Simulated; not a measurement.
# V_Zn in ZnS (F-43m), charge +1

How does the lattice of ZnS (F-43m) respond to V_Zn at charge +1, and which states lie at the filling edge? The model is a cell of 54 host atoms with 1 Zn taken out.

Calculated with an electronic-structure code; plane-wave PAW DFT, r2SCAN; relaxation and single points of a defect supercell at fixed charge in a uniform background.

**1. Starting point**

The cell holds 53 atoms: 26 Zn and 27 S. Its edges and angles: a = 11.435 Å, b = 11.435 Å, c = 11.435 Å, α = 60.0°, β = 60.0°, γ = 60.0°. It derives from ZnS (space group F-43m). Nearest the centre at fractional (0.667, 0.333, 0.667): S22 at 2.33 Å, S40 at 2.33 Å, S28 at 2.33 Å, S24 at 2.33 Å, Zn50 at 3.81 Å, Zn43 at 3.81 Å, Zn35 at 3.81 Å, Zn11 at 3.81 Å. The cell carries charge +1.

Known beforehand: the electronic dielectric constant, 6.09, and the static one, 9.21, computed on the host (DFPT, PBEsol, on the r2SCAN cell), and a cell off the functional's own equilibrium shifts the ionic part.

The cell's shortest repeat is 11.4 Å.

Spin is on, and the cell's moment is fixed at 1 μB.

**2. Relaxation, r2SCAN**

Random displacements of about 0.05 Å break the site symmetry at the start, so that the relaxation can reach a distorted minimum if there is one. Forces are taken at one point at (¼, ¼, ¼). The cell holds 1 electron fewer than the neutral one, with a uniform background that keeps it neutral on the whole. The electron count is odd, so at least one spin is unpaired; this run locks the moment at 1 μB.

The input, qp1_M1.relax/input.yaml:

```yaml
crystal:
  lattice:
    - [0.0, 8.08548368, 8.08548368]
    - [8.08548368, 0.0, 8.08548368]
    - [8.08548368, 8.08548368, 0.0]
  atoms:
    - { symbol: Zn, position: [0.0, 0.0, 0.0] }
    - { symbol: S, position: [0.25, 0.25, 0.25] }
    - { symbol: Zn, position: [0.0, 0.0, 0.33333333] }
    - { symbol: S, position: [0.25, 0.25, 0.58333333] }
    - { symbol: Zn, position: [0.0, 0.0, 0.66666667] }
    - { symbol: S, position: [0.25, 0.25, 0.91666667] }
    - { symbol: Zn, position: [0.0, 0.33333333, 0.0] }
    - { symbol: S, position: [0.25, 0.58333333, 0.25] }
    - { symbol: Zn, position: [0.0, 0.33333333, 0.33333333] }
    - { symbol: S, position: [0.25, 0.58333333, 0.58333333] }
    - { symbol: Zn, position: [0.0, 0.33333333, 0.66666667] }
    - { symbol: S, position: [0.25, 0.58333333, 0.91666667] }
    - { symbol: Zn, position: [0.0, 0.66666667, 0.0] }
    - { symbol: S, position: [0.25, 0.91666667, 0.25] }
    - { symbol: Zn, position: [0.0, 0.66666667, 0.33333333] }
    - { symbol: S, position: [0.25, 0.91666667, 0.58333333] }
    - { symbol: Zn, position: [0.0, 0.66666667, 0.66666667] }
    - { symbol: S, position: [0.25, 0.91666667, 0.91666667] }
    - { symbol: Zn, position: [0.33333333, 0.0, 0.0] }
    - { symbol: S, position: [0.58333333, 0.25, 0.25] }
    - { symbol: Zn, position: [0.33333333, 0.0, 0.33333333] }
    - { symbol: S, position: [0.58333333, 0.25, 0.58333333] }
    - { symbol: Zn, position: [0.33333333, 0.0, 0.66666667] }
    - { symbol: S, position: [0.58333333, 0.25, 0.91666667] }
    - { symbol: Zn, position: [0.33333333, 0.33333333, 0.0] }
    - { symbol: S, position: [0.58333333, 0.58333333, 0.25] }
    - { symbol: Zn, position: [0.33333333, 0.33333333, 0.33333333] }
    - { symbol: S, position: [0.58333333, 0.58333333, 0.58333333] }
    - { symbol: Zn, position: [0.33333333, 0.33333333, 0.66666667] }
    - { symbol: S, position: [0.58333333, 0.58333333, 0.91666667] }
    - { symbol: Zn, position: [0.33333333, 0.66666667, 0.0] }
    - { symbol: S, position: [0.58333333, 0.91666667, 0.25] }
    - { symbol: Zn, position: [0.33333333, 0.66666667, 0.33333333] }
    - { symbol: S, position: [0.58333333, 0.91666667, 0.58333333] }
    - { symbol: Zn, position: [0.33333333, 0.66666667, 0.66666667] }
    - { symbol: S, position: [0.58333333, 0.91666667, 0.91666667] }
    - { symbol: Zn, position: [0.66666667, 0.0, 0.0] }
    - { symbol: S, position: [0.91666667, 0.25, 0.25] }
    - { symbol: Zn, position: [0.66666667, 0.0, 0.33333333] }
    - { symbol: S, position: [0.91666667, 0.25, 0.58333333] }
    - { symbol: Zn, position: [0.66666667, 0.0, 0.66666667] }
    - { symbol: S, position: [0.91666667, 0.25, 0.91666667] }
    - { symbol: Zn, position: [0.66666667, 0.33333333, 0.0] }
    - { symbol: S, position: [0.91666667, 0.58333333, 0.25] }
    - { symbol: Zn, position: [0.66666667, 0.33333333, 0.33333333] }
    - { symbol: S, position: [0.91666667, 0.58333333, 0.58333333] }
    - { symbol: S, position: [0.91666667, 0.58333333, 0.91666667] }
    - { symbol: Zn, position: [0.66666667, 0.66666667, 0.0] }
    - { symbol: S, position: [0.91666667, 0.91666667, 0.25] }
    - { symbol: Zn, position: [0.66666667, 0.66666667, 0.33333333] }
    - { symbol: S, position: [0.91666667, 0.91666667, 0.58333333] }
    - { symbol: Zn, position: [0.66666667, 0.66666667, 0.66666667] }
    - { symbol: S, position: [0.91666667, 0.91666667, 0.91666667] }
  host:
    repeats: [3, 3, 3]
    atoms:
      - { symbol: Zn, position: [0.0, 0.0, 0.0] }
      - { symbol: S, position: [0.75, 0.75, 0.75] }
total_charge: 1
basis:
  ecutwfc: 500
  xc_grid: 2
hamiltonian:
  xc: r2scan
  pseudopotentials: { kind: paw, paw: { folder: soft_1 } }
kpoints:
  mp_grid: { grid: [1, 1, 1], shift: [0.25, 0.25, 0.25] }
magnetization:
  spin_polarized: true
  initial_magnetization: 1
  spin_locking: { lock_magnetization: hard }
scf:
  occupations: { method: fixed }
  max_iter: 100
output:
  forces: true
  charged_corrections:
    epsilon: 6.09
    static_epsilon: 9.21
    defect_position: [0.666667, 0.333333, 0.666667]
relax:
  f_tol: 0.02
  max_steps: 80
  random_displacement: { amplitude: 0.05, seed: 2656 }
checkpoint:
  write: "../qp1_M1.relax.run"
  compress: false
  write_wavefunctions: true
  write_every: 100000
```

Started as:

```
$ dft run input.yaml --threads 4 --pin off --max-ram 15073MiB --backend cpu --events-out ev --progress --plain --runs-dir out
```

Numbers of over 12 decimals in the logs are rounded to 6 here.

Output:

```text
[... repeated set-up lines and file paths are left out, and long positions are rounded to six places ...]
Warning: This run holds its total moment fixed (magnetization.spin_locking.lock_magnetization: hard) and mixes its density by anderson or broyden (scf.mixing.algorithm, typed or taken by auto). [...]
Engine: dft, aarch64-unknown-linux-gnu
Pseudopotentials: kind: paw
Pseudopotential: Zn, paw, valence charge 12, recommended cutoff 500 eV (meta_gga), soft_1/Zn.paw
Pseudopotential: S, paw, valence charge 6, recommended cutoff 500 eV (meta_gga), soft_1/S.paw
Functional definition: r2SCAN
  parameter k0 = 0.174
  parameter k1 = 0.065
  parameter a1 = 4.9479
  exchange = r2scan_x(k0 = k0, k1 = k1, a1 = a1)
  correlation = r2scan_c
Crystal: 53 atoms, lattice volume = 1057.178 Å³
Basis set: ecut = 500 eV, 26813 PW (Γ), exchange–correlation on 180×180×180 points (8 copies of the dense FFT grid, shifted against one another)
Bands: 290, of which v1, the nominal top of the filled ones, is band 237 counted from 1 (236 counted from 0)
Symmetry: 1 space group operations
k-points: 1
Non-local potential: Zn, projectors of the file, l = 0: 2, l = 1: 2, l = 2: 3, l = 3: 1
Non-local potential: S, projectors of the file, l = 0: 2, l = 1: 2, l = 2: 1
PAW form: soft (Blöchl's): semilocal exchange-correlation on the pseudo side does not see the compensation charge
PAW frozen core: Zn, regenerated for the run's functional (the file was generated under x = pbe(κ = 0.804, μ = 0.219515), c = pbe(β = 0.066725))
PAW frozen core: S, regenerated for the run's functional (the file was generated under x = pbe(κ = 0.804, μ = 0.219515), c = pbe(β = 0.066725))
PAW one-centre angular grid: Zn, 590 points (default); XC on 160 Gauss nodes
PAW one-centre angular grid: S, 302 points (default); XC on 160 Gauss nodes
Initial density: superposition of atomic densities (chi_scale 0.1, normalization cell, long waves kept (reshape's long-wave potential 0.16 eV rms))
Starting moments: Σ|m| = 1 μB on 53 of 53 sites
Initial wavefunctions: pseudopotential atomic-orbital guess
Functional: x = r2scan, c = r2scan; τ floored in thin density (d = 2e-4 eV/Å³)
SCF iter   1: F=—  HF=-110978.553699 eV  |F-HF|=—  |Δ(HF+E_count)|=         —  Δρ=3.21e-2 (↑2.99e-2 ↓3.21e-2)  dr2=2.48e1  dr2_τ=1.05e-1  dr2_m=7.96e-2  M=1.000 μB ∫|m|=1.044 μB  β_m=1.20  ethr=3.10e-3  ⟨swp⟩=4.0  Hψ=2110  notcnv=0  defer=102
preconditioner: auto → Resta (q_TF=auto, 2.386 Å⁻¹)  ε∞=5.3  [insulator: Δε(μ)=0.039 eV  Ē_g=12.034 eV  n_scr=258 (ndim 8)  ℏωp=24.8 eV  f_vac=0.003  ε∞_Penn≈5.3]
spin=Collinear: Resta preconditioning applied to the charge; magnetization (m = ρ↑ − ρ↓) channel mixes plain (no charge-response kernel on spin).
SCF iter   2: F=—  HF=-110975.476632 eV  |F-HF|=—  |Δ(HF+E_count)|=    3.08e0  Δρ=1.82e-2 (↑1.82e-2 ↓1.70e-2)  dr2=1.06e1  dr2_τ=3.89e-2  dr2_m=4.95e-2  M=1.000 μB ∫|m|=1.883 μB  β_m=1.20  ethr=3.10e-3  ⟨swp⟩=2.0  Hψ=931  notcnv=0  defer=103  κ⁻¹=1.0e0(r=1)
SCF iter   3: F=—  HF=-110975.244116 eV  |F-HF|=—  |Δ(HF+E_count)|=   2.33e-1  Δρ=1.06e-2 (↑1.06e-2 ↓1.05e-2)  dr2=3.66e0  dr2_τ=2.04e-2  dr2_m=1.45e-2  M=1.000 μB ∫|m|=1.893 μB  β_m=1.20  ethr=2.24e-3  ⟨swp⟩=2.0  Hψ=773  notcnv=0  defer=103  κ⁻¹=3.2e-1(r=2)
SCF iter   4: F=—  HF=-110975.167410 eV  |F-HF|=—  |Δ(HF+E_count)|=   7.67e-2  Δρ=5.70e-3 (↑5.70e-3 ↓5.16e-3)  dr2=1.40e0  dr2_τ=4.38e-3  dr2_m=1.89e-2  M=1.000 μB ∫|m|=2.040 μB  β_m=1.20  ethr=7.74e-4  ⟨swp⟩=2.5  Hψ=786  notcnv=0  defer=103  κ⁻¹=1.1e-2(r=3)
SCF iter   5: F=—  HF=-110975.205283 eV  |F-HF|=—  |Δ(HF+E_count)|=   3.79e-2  Δρ=3.35e-3 (↑2.54e-3 ↓3.35e-3)  dr2=6.18e-1  dr2_τ=1.89e-3  dr2_m=6.50e-3  M=1.000 μB ∫|m|=1.992 μB  β_m=1.20  ethr=2.95e-4  ⟨swp⟩=2.5  Hψ=988  notcnv=0  defer=103  κ⁻¹=4.8e-3(r=4)
SCF iter   6: F=—  HF=-110975.199879 eV  |F-HF|=—  |Δ(HF+E_count)|=   5.40e-3  Δρ=2.27e-3 (↑2.27e-3 ↓2.17e-3)  dr2=3.06e-1  dr2_τ=7.51e-4  dr2_m=1.56e-3  M=1.000 μB ∫|m|=2.042 μB  β_m=1.20  ethr=1.31e-4  ⟨swp⟩=2.0  Hψ=985  notcnv=0  defer=103  κ⁻¹=4.2e-3(r=5)
SCF iter   7: F=—  HF=-110975.220745 eV  |F-HF|=—  |Δ(HF+E_count)|=   2.09e-2  Δρ=5.20e-3 (↑5.20e-3 ↓1.36e-3)  dr2=8.52e-1  dr2_τ=4.69e-3  dr2_m=6.73e-2  M=1.000 μB ∫|m|=2.268 μB  β_m=1.20  ethr=6.48e-5  ⟨swp⟩=3.0  Hψ=922  notcnv=0  defer=103  κ⁻¹=1.6e-3(r=6)
SCF iter   8: F=—  HF=-110975.228539 eV  |F-HF|=—  |Δ(HF+E_count)|=   7.79e-3  Δρ=5.25e-3 (↑5.25e-3 ↓1.23e-3)  dr2=8.22e-1  dr2_τ=4.75e-3  dr2_m=7.12e-2  M=1.000 μB ∫|m|=2.367 μB  β_m=1.20  ethr=6.48e-5  ⟨swp⟩=1.5  Hψ=633  notcnv=0  defer=103  κ⁻¹=4.4e-4(r=7)
SCF iter   9: F=—  HF=-110975.257764 eV  |F-HF|=—  |Δ(HF+E_count)|=   2.92e-2  Δρ=5.23e-3 (↑5.23e-3 ↓1.13e-3)  dr2=9.08e-1  dr2_τ=4.76e-3  dr2_m=6.48e-2  M=1.000 μB ∫|m|=2.510 μB  β_m=1.20  ethr=6.48e-5  ⟨swp⟩=2.0  Hψ=906  notcnv=0  defer=100  κ⁻¹=9.7e-5(r=8)
SCF iter  10: F=—  HF=-110975.247282 eV  |F-HF|=—  |Δ(HF+E_count)|=   1.05e-2  Δρ=4.77e-3 (↑4.77e-3 ↓1.13e-3)  dr2=7.58e-1  dr2_τ=3.84e-3  dr2_m=5.29e-2  M=1.000 μB ∫|m|=2.504 μB  β_m=1.20  ethr=6.48e-5  ⟨swp⟩=2.0  Hψ=693  notcnv=0  defer=98  κ⁻¹=1.4e-4(r=8)
SCF iter  11: F=—  HF=-110975.249144 eV  |F-HF|=—  |Δ(HF+E_count)|=   1.86e-3  Δρ=3.20e-3 (↑3.20e-3 ↓1.15e-3)  dr2=4.37e-1  dr2_τ=1.60e-3  dr2_m=1.74e-2  M=1.000 μB ∫|m|=2.564 μB  β_m=1.20  ethr=6.48e-5  ⟨swp⟩=2.5  Hψ=986  notcnv=0  defer=103  κ⁻¹=3.7e-4(r=8)
SCF iter  12: F=—  HF=-110975.224842 eV  |F-HF|=—  |Δ(HF+E_count)|=   2.43e-2  Δρ=1.33e-3 (↑1.33e-3 ↓1.05e-3)  dr2=5.07e-2  dr2_τ=2.77e-4  dr2_m=4.13e-3  M=1.000 μB ∫|m|=2.572 μB  β_m=1.20  ethr=6.48e-5  ⟨swp⟩=3.0  Hψ=936  notcnv=0  defer=103  κ⁻¹=1.8e-4(r=8)
SCF iter  13: F=—  HF=-110975.239361 eV  |F-HF|=—  |Δ(HF+E_count)|=   1.45e-2  Δρ=2.73e-3 (↑2.73e-3 ↓8.39e-4)  dr2=1.91e-1  dr2_τ=1.31e-3  dr2_m=1.89e-2  M=1.000 μB ∫|m|=2.390 μB  β_m=1.20  ethr=1.07e-5  ⟨swp⟩=2.5  Hψ=916  notcnv=0  defer=103  κ⁻¹=3.4e-4(r=8)
SCF iter  14: F=—  HF=-110975.246295 eV  |F-HF|=—  |Δ(HF+E_count)|=   6.93e-3  Δρ=2.44e-3 (↑2.44e-3 ↓7.23e-4)  dr2=1.71e-1  dr2_τ=9.80e-4  dr2_m=1.40e-2  M=1.000 μB ∫|m|=2.331 μB  β_m=1.20  ethr=1.07e-5  ⟨swp⟩=3.0  Hψ=928  notcnv=0  defer=103  κ⁻¹=3.8e-4(r=8)
SCF iter  15: F=—  HF=-110975.246581 eV  |F-HF|=—  |Δ(HF+E_count)|=   2.86e-4  Δρ=1.36e-3 (↑1.36e-3 ↓5.67e-4)  dr2=5.65e-2  dr2_τ=2.76e-4  dr2_m=3.75e-3  M=1.000 μB ∫|m|=2.325 μB  β_m=1.20  ethr=1.07e-5  ⟨swp⟩=3.0  Hψ=1363  notcnv=0  defer=103  κ⁻¹=6.6e-4(r=8)
[...]
SCF iter  17: F=—  HF=-110975.888577 eV  |F-HF|=—  |Δ(HF+E_count)|=   4.00e-7  Δρ=2.39e-6 (↑2.39e-6 ↓2.12e-6)  dr2=1.68e-7  dr2_τ=1.08e-9  dr2_m=8.85e-9  M=1.000 μB ∫|m|=2.024 μB  β_m=1.20  ethr=1.45e-10  ⟨swp⟩=3.0  Hψ=1401  notcnv=0  defer=103  κ⁻¹=1.2e-5(r=8)
SCF iter  18: F=—  HF=-110975.888577 eV  |F-HF|=—  |Δ(HF+E_count)|=   2.03e-8  Δρ=1.95e-6 (↑1.95e-6 ↓1.05e-6)  dr2=5.84e-8  dr2_τ=4.78e-10  dr2_m=1.16e-8  M=1.000 μB ∫|m|=2.023 μB  β_m=1.20  ethr=2.11e-11  ⟨swp⟩=2.0  Hψ=2420  notcnv=0  κ⁻¹=1.3e-5(r=8)
SCF iter  19: F=—  HF=-110975.888577 eV  |F-HF|=—  |Δ(HF+E_count)|=   2.29e-8  Δρ=7.94e-7 (↑5.75e-7 ↓7.94e-7)  dr2=2.31e-8  dr2_τ=1.67e-10  dr2_m=1.40e-9  M=1.000 μB ∫|m|=2.023 μB  β_m=1.20  ethr=1.24e-11  ⟨swp⟩=4.0  Hψ=1840  notcnv=0  κ⁻¹=2.5e-5(r=8)
SCF iter  20: F=—  HF=-110975.888577 eV  |F-HF|=—  |Δ(HF+E_count)|=  7.57e-10  Δρ=5.34e-7 (↑5.34e-7 ↓4.36e-7)  dr2=9.17e-9  dr2_τ=4.52e-11  dr2_m=6.28e-10  M=1.000 μB ∫|m|=2.023 μB  β_m=1.20  ethr=4.89e-12  ⟨swp⟩=3.0  Hψ=1526  notcnv=0  κ⁻¹=1.3e-4(r=8)
SCF iter  21: F=-110975.888577 eV  HF=-110975.888577 eV  |F-HF|=5.24e-10  |Δ(HF+E_count)|=   1.34e-9  Δρ=2.86e-7 (↑2.14e-7 ↓2.86e-7)  dr2=2.50e-9  dr2_τ=1.96e-11  dr2_m=1.92e-10  M=1.000 μB ∫|m|=2.023 μB  ethr=1.94e-12  ⟨swp⟩=3.0  Hψ=1518  notcnv=0
at 2 of the mixer's solves, the last at iteration 4, it left a direction of its history that read negative out of its fit and stepped the other way along it
SCF 19 converged in 21 iterations: F = -110975.888577 eV  dr2 = 2.50e-9
relax step  19: F+E_penalty+E_count = -110975.88857728 eV  Δ(F+E_penalty+E_count) = +9.213e-7 eV  max|allowed force component| = 6.820e-3 eV/Å  Δτ_max = 0.0047 Å  (21 SCF iters, accepted)
NSCF: frozen V_eff on 1 k-points
the band table was solved once a step of the walk had ended and its energy, with any forces and stress, was formed, with the checks that follow a solve (2602 applications of the Hamiltonian). They found nothing against the state; [...]
iter 1 solved again at ethr=1.00e-12 eV; its pass at ethr=3.10e-3 eV (dr2=2.51e-9 eV) is discarded
SCF iter   1: F=—  HF=-110975.888577 eV  |F-HF|=—  |Δ(HF+E_count)|=         —  Δρ=2.86e-7 (↑2.13e-7 ↓2.86e-7)  dr2=2.50e-9  dr2_τ=1.96e-11  dr2_m=1.92e-10  M=1.000 μB ∫|m|=2.023 μB  β_m=1.20  ethr=1.00e-12  ⟨swp⟩=2.0  Hψ=2086  notcnv=0
SCF iter   2: F=-110975.888577 eV  HF=-110975.888577 eV  |F-HF|=9.60e-10  |Δ(HF+E_count)|=  5.82e-10  Δρ=2.23e-7 (↑2.18e-7 ↓2.23e-7)  dr2=2.38e-9  dr2_τ=8.02e-12  dr2_m=7.32e-11  M=1.000 μB ∫|m|=2.023 μB  ethr=1.00e-12  ⟨swp⟩=2.5  Hψ=1055  notcnv=0
SCF 20 converged in 2 iterations: F = -110975.888577 eV  dr2 = 2.38e-9
NSCF: frozen V_eff on 1 k-points
the band table was solved once a step of the walk had ended and its energy, with any forces and stress, was formed, with the checks that follow a solve (1774 applications of the Hamiltonian). They found nothing against the state; [...]
SCF converged after 2 iterations
Stability not checked: this state was not tested for a lower state beside it, because the mixer in use, unlike msr1, does not test its closes by its own steps (another_mixer; see scf.mixing.algorithm and scf.lower_state_search)
Magnetization: 1.0000 μB (237.0000 up, 236.0000 down)
Absolute magnetization: 2.0521 μB (∫|ρ↑−ρ↓|, with the PAW one-centre terms)
Spin contamination: 0.3134 ħ² per cell (⟨S²⟩ above its minimum at these occupations)
Per-site moments (μB) at R_I (Å): [(-0.00169348, 0.960058), (0.056618, 0.962234), (-0.00288798, 0.961341), [... 50 left out ...]
Free energy (F): -110975.888577 eV
Harris-Foulkes:  -110975.888577 eV  (|F-HF|=9.60e-10)
Internal energy: -110975.888577 eV  (E = F + TS)
E sigma→0 (E₀):  -110975.888577 eV
Fermi energy:    5.271009 (↑ 5.271009, ↓ 5.158380) eV
--- Per-component energies (eV) ---
  E_band       = -165.373315
  E_kinetic    = 6634.732003
  E_local      = -60144.072385  (includes V_loc(G=0)·N_el)
  E_nonlocal   = 22401.532765
  E_hartree    = 23043.389534
  E_xc         = -4071.943079
  E_vxc        = -3721.411786  (∫ρ·V_xc dr)
  E_paw        = -66476.264255  (= ΣΔE_a)
  E_vpaw       = -11604.107292  (= ΣTr[D̂ρ^β])
  E_aug_tail   = 0.001794  (compensation charges beyond the density's cutoff)
  E_vtau       = 181.172602  (kinetic-family band-sum trace: ∫τ·v_τ [+ j·A + Jᵃ·Aᵃ] dr)
  E_ewald      = -32355.553216
  E_core_change = -7.711740  (= ΣΔE_core)
  E_smearing   = -0.000000  (= −TS)
  E_closure    = -0.000000  (closes the sum)
  E_deformation_potential = 11.693278  (in the stress; not in F)
  Σ components = -110975.888577   (vs F -110975.888577, Δ=0.00e0)
--- Forces (eV/Å), atoms counted from 1 ---
  atom   1  Zn    -0.00221772    -0.00001439     0.00145571
  atom   2  S      0.00107621     0.00022362    -0.00177729
  [... 8 atoms left out ...]
  atom  11  Zn    -0.00183794     0.00315168     0.00182548
  [... 10 atoms left out ...]
  atom  22  S      0.00173739    -0.00682478     0.00087447
  [... 1 atom left out ...]
  atom  24  S      0.00221410    -0.00064519     0.00159231
  atom  25  Zn    -0.00171169     0.00160939     0.00143314
  [... 2 atoms left out ...]
  atom  28  S      0.00260521    -0.00018297    -0.00341537
  [... 6 atoms left out ...]
  atom  35  Zn    -0.00102192     0.00264597     0.00164038
  [... 4 atoms left out ...]
  atom  40  S      0.00030300     0.00158470    -0.00289579
  [... 2 atoms left out ...]
  atom  43  Zn    -0.00277920    -0.00015927     0.00019467
  [... 6 atoms left out ...]
  atom  50  Zn     0.00036097     0.00055957     0.00143288
  [... 1 atom left out ...]
  atom  52  Zn    -0.00287362    -0.00056888    -0.00092636
  [... 1 atom left out ...]
  max |Σ_I F_I| component: 4.11e-4 eV/Å
--- Charged-cell corrections in eV (Makov–Payne, q = +1.000 e, ε = 9.210) ---
  F (periodic)     = -110975.888577  (uncorrected; the corrections below are reported, never added to it)
  E_corr1          = +0.221642  (monopole, q²α_M/2εL)
  F Makov-Payne    = -110975.666935  (F + E_corr1; no measured alignment; for a localised charge, not one spread in a band: unchecked)
  no potential alignment in this run, which stands beside a crystal: run the host's input off dft write-host-input, and read the two finished runs by dft place-levels (neither reads a slab, a wire or a sheet, whose cell leaves a vacuum)
--- Band table (eV) ---
  k-point 0 ↑: bands = ["-8.3194", "-7.9458", "-7.7605", "-7.7599", [... 282 left out ...] "12.4529", "12.4902", "12.7089", "12.7153"]
  k-point 0 ↓: bands = ["-8.2947", "-7.9226", "-7.7309", "-7.7304", [... 282 left out ...] "12.4604", "12.4980", "12.7161", "12.7205"]
--- Relaxed structure (19 steps of the walk, 16 accepted, 0 SCFs on fresh bases) ---
  F+E_penalty+E_count = -110975.88857728 eV   max|allowed force component| = 6.820e-3 eV/Å
  atoms:
    - { symbol: Zn, position: [-0.001223, 0.000661, -0.000518] }
    - { symbol: S, position: [0.249885, 0.250172, 0.249679] }
    [... 8 atoms left out ...]
    - { symbol: Zn, position: [-0.000659, 0.332226, 0.665251] }
    [... 10 atoms left out ...]
    - { symbol: S, position: [0.589328, 0.255993, 0.589156] }
    [... 1 atom left out ...]
    - { symbol: S, position: [0.581823, 0.249067, 0.921787] }
    - { symbol: Zn, position: [0.335386, 0.332786, -0.002961] }
    [... 2 atoms left out ...]
    - { symbol: S, position: [0.581895, 0.588761, 0.582118] }
    [... 6 atoms left out ...]
    - { symbol: Zn, position: [0.335411, 0.663965, 0.665804] }
    [... 4 atoms left out ...]
    - { symbol: S, position: [0.921554, 0.248880, 0.581862] }
    [... 2 atoms left out ...]
    - { symbol: Zn, position: [0.664977, 0.332377, 4.590709334761911e-5] }
    [... 6 atoms left out ...]
    - { symbol: Zn, position: [0.665236, 0.664200, 0.335918] }
    [... 1 atom left out ...]
    - { symbol: Zn, position: [0.664999, 0.667053, 0.665456] }
    [... 1 atom left out ...]
```

Elapsed: 36 min, on 4 threads of Arm Neoverse V2, shared host; peak memory 4.8 GiB.

Relaxation path:

| step | energy less that of the first step (eV) | largest force component (eV/Å) |
| --- | --- | --- |
| 1 | 0.0000 | 0.7340 |
| 2 | -0.4137 | 0.4576 |
| 3 | -0.6320 | 0.0878 |
| 4 | -0.6391 | 0.0555 |
| 5 | -0.6408 | 0.0263 |
| 6 | -0.6411 | 0.0045 |
| 7 | -0.6411 | 0.0021 |
| 8 | -0.6411 | 0.0009 |
| 9 | -0.6411 | 0.0009 |
| 10 | -0.6411 | 0.0028 |
| 11 | -0.6411 | 0.0065 |
| 12 | -0.6401 | 0.0361 |
| 13 | -0.6411 | 0.0061 |
| 14 | -0.6411 | 0.0061 |
| 15 | -0.6409 | 0.0216 |
| 16 | -0.6412 | 0.0040 |
| 17 | -0.6383 | 0.0557 |
| 18 | -0.6412 | 0.0026 |
| 19 | -0.6412 | 0.0068 |

Relaxation steps 12, 15, 17 were tried and not accepted.

The atoms that moved most (Å, from the sites as typed, ahead of the random displacement, the mean shift of all atoms taken out):

| atom | dx | dy | dz | length |
| --- | --- | --- | --- | --- |
| S22 | 0.092 | 0.097 | 0.096 | 0.164 |
| Zn41 | 0.066 | -0.070 | 0.054 | 0.111 |
| Zn45 | 0.066 | 0.053 | -0.070 | 0.110 |
| Zn29 | -0.068 | 0.053 | 0.054 | 0.101 |
| S28 | 0.030 | -0.020 | 0.031 | 0.048 |
| S40 | -0.025 | 0.029 | 0.029 | 0.048 |
| S24 | 0.030 | 0.030 | -0.021 | 0.048 |
| Zn5 | 0.013 | -0.033 | -0.003 | 0.036 |

The largest force component ends at 0.0068 eV/Å, within the tolerance of 0.02 eV/Å. The energy fell by 0.64 eV, counted from the randomly displaced start.

The atoms nearest to the centre after the run:

| atom | distance (Å) |
| --- | --- |
| S22 | 2.168 |
| S40 | 2.380 |
| S24 | 2.382 |
| S28 | 2.385 |
| Zn41 | 3.724 |
| Zn45 | 3.726 |
| Zn29 | 3.737 |
| Zn5 | 3.776 |
| Zn9 | 3.778 |
| Zn37 | 3.779 |
| Zn50 | 3.783 |
| Zn25 | 3.783 |
| Zn35 | 3.784 |
| Zn11 | 3.790 |
| Zn43 | 3.797 |
| Zn52 | 3.800 |

(Continued in part 2 of 2.)

[Logs are printed without paths, hosts, clocks, repeated set-up lines and the standing remarks that a program may print on its own settings, such as how far it seeks lower states.]

[Hosts, paths, dates, database ids (printed as entryN), source tags and the programs' standing remarks are cut or masked in the printed files.]

[A defect's name tells the site on which it was built; relaxed atoms can leave that site.]

[For some hosts the program warned that the k-mesh of the response run may be too coarse for force constants and the static dielectric constant; such warnings are not shown here.]
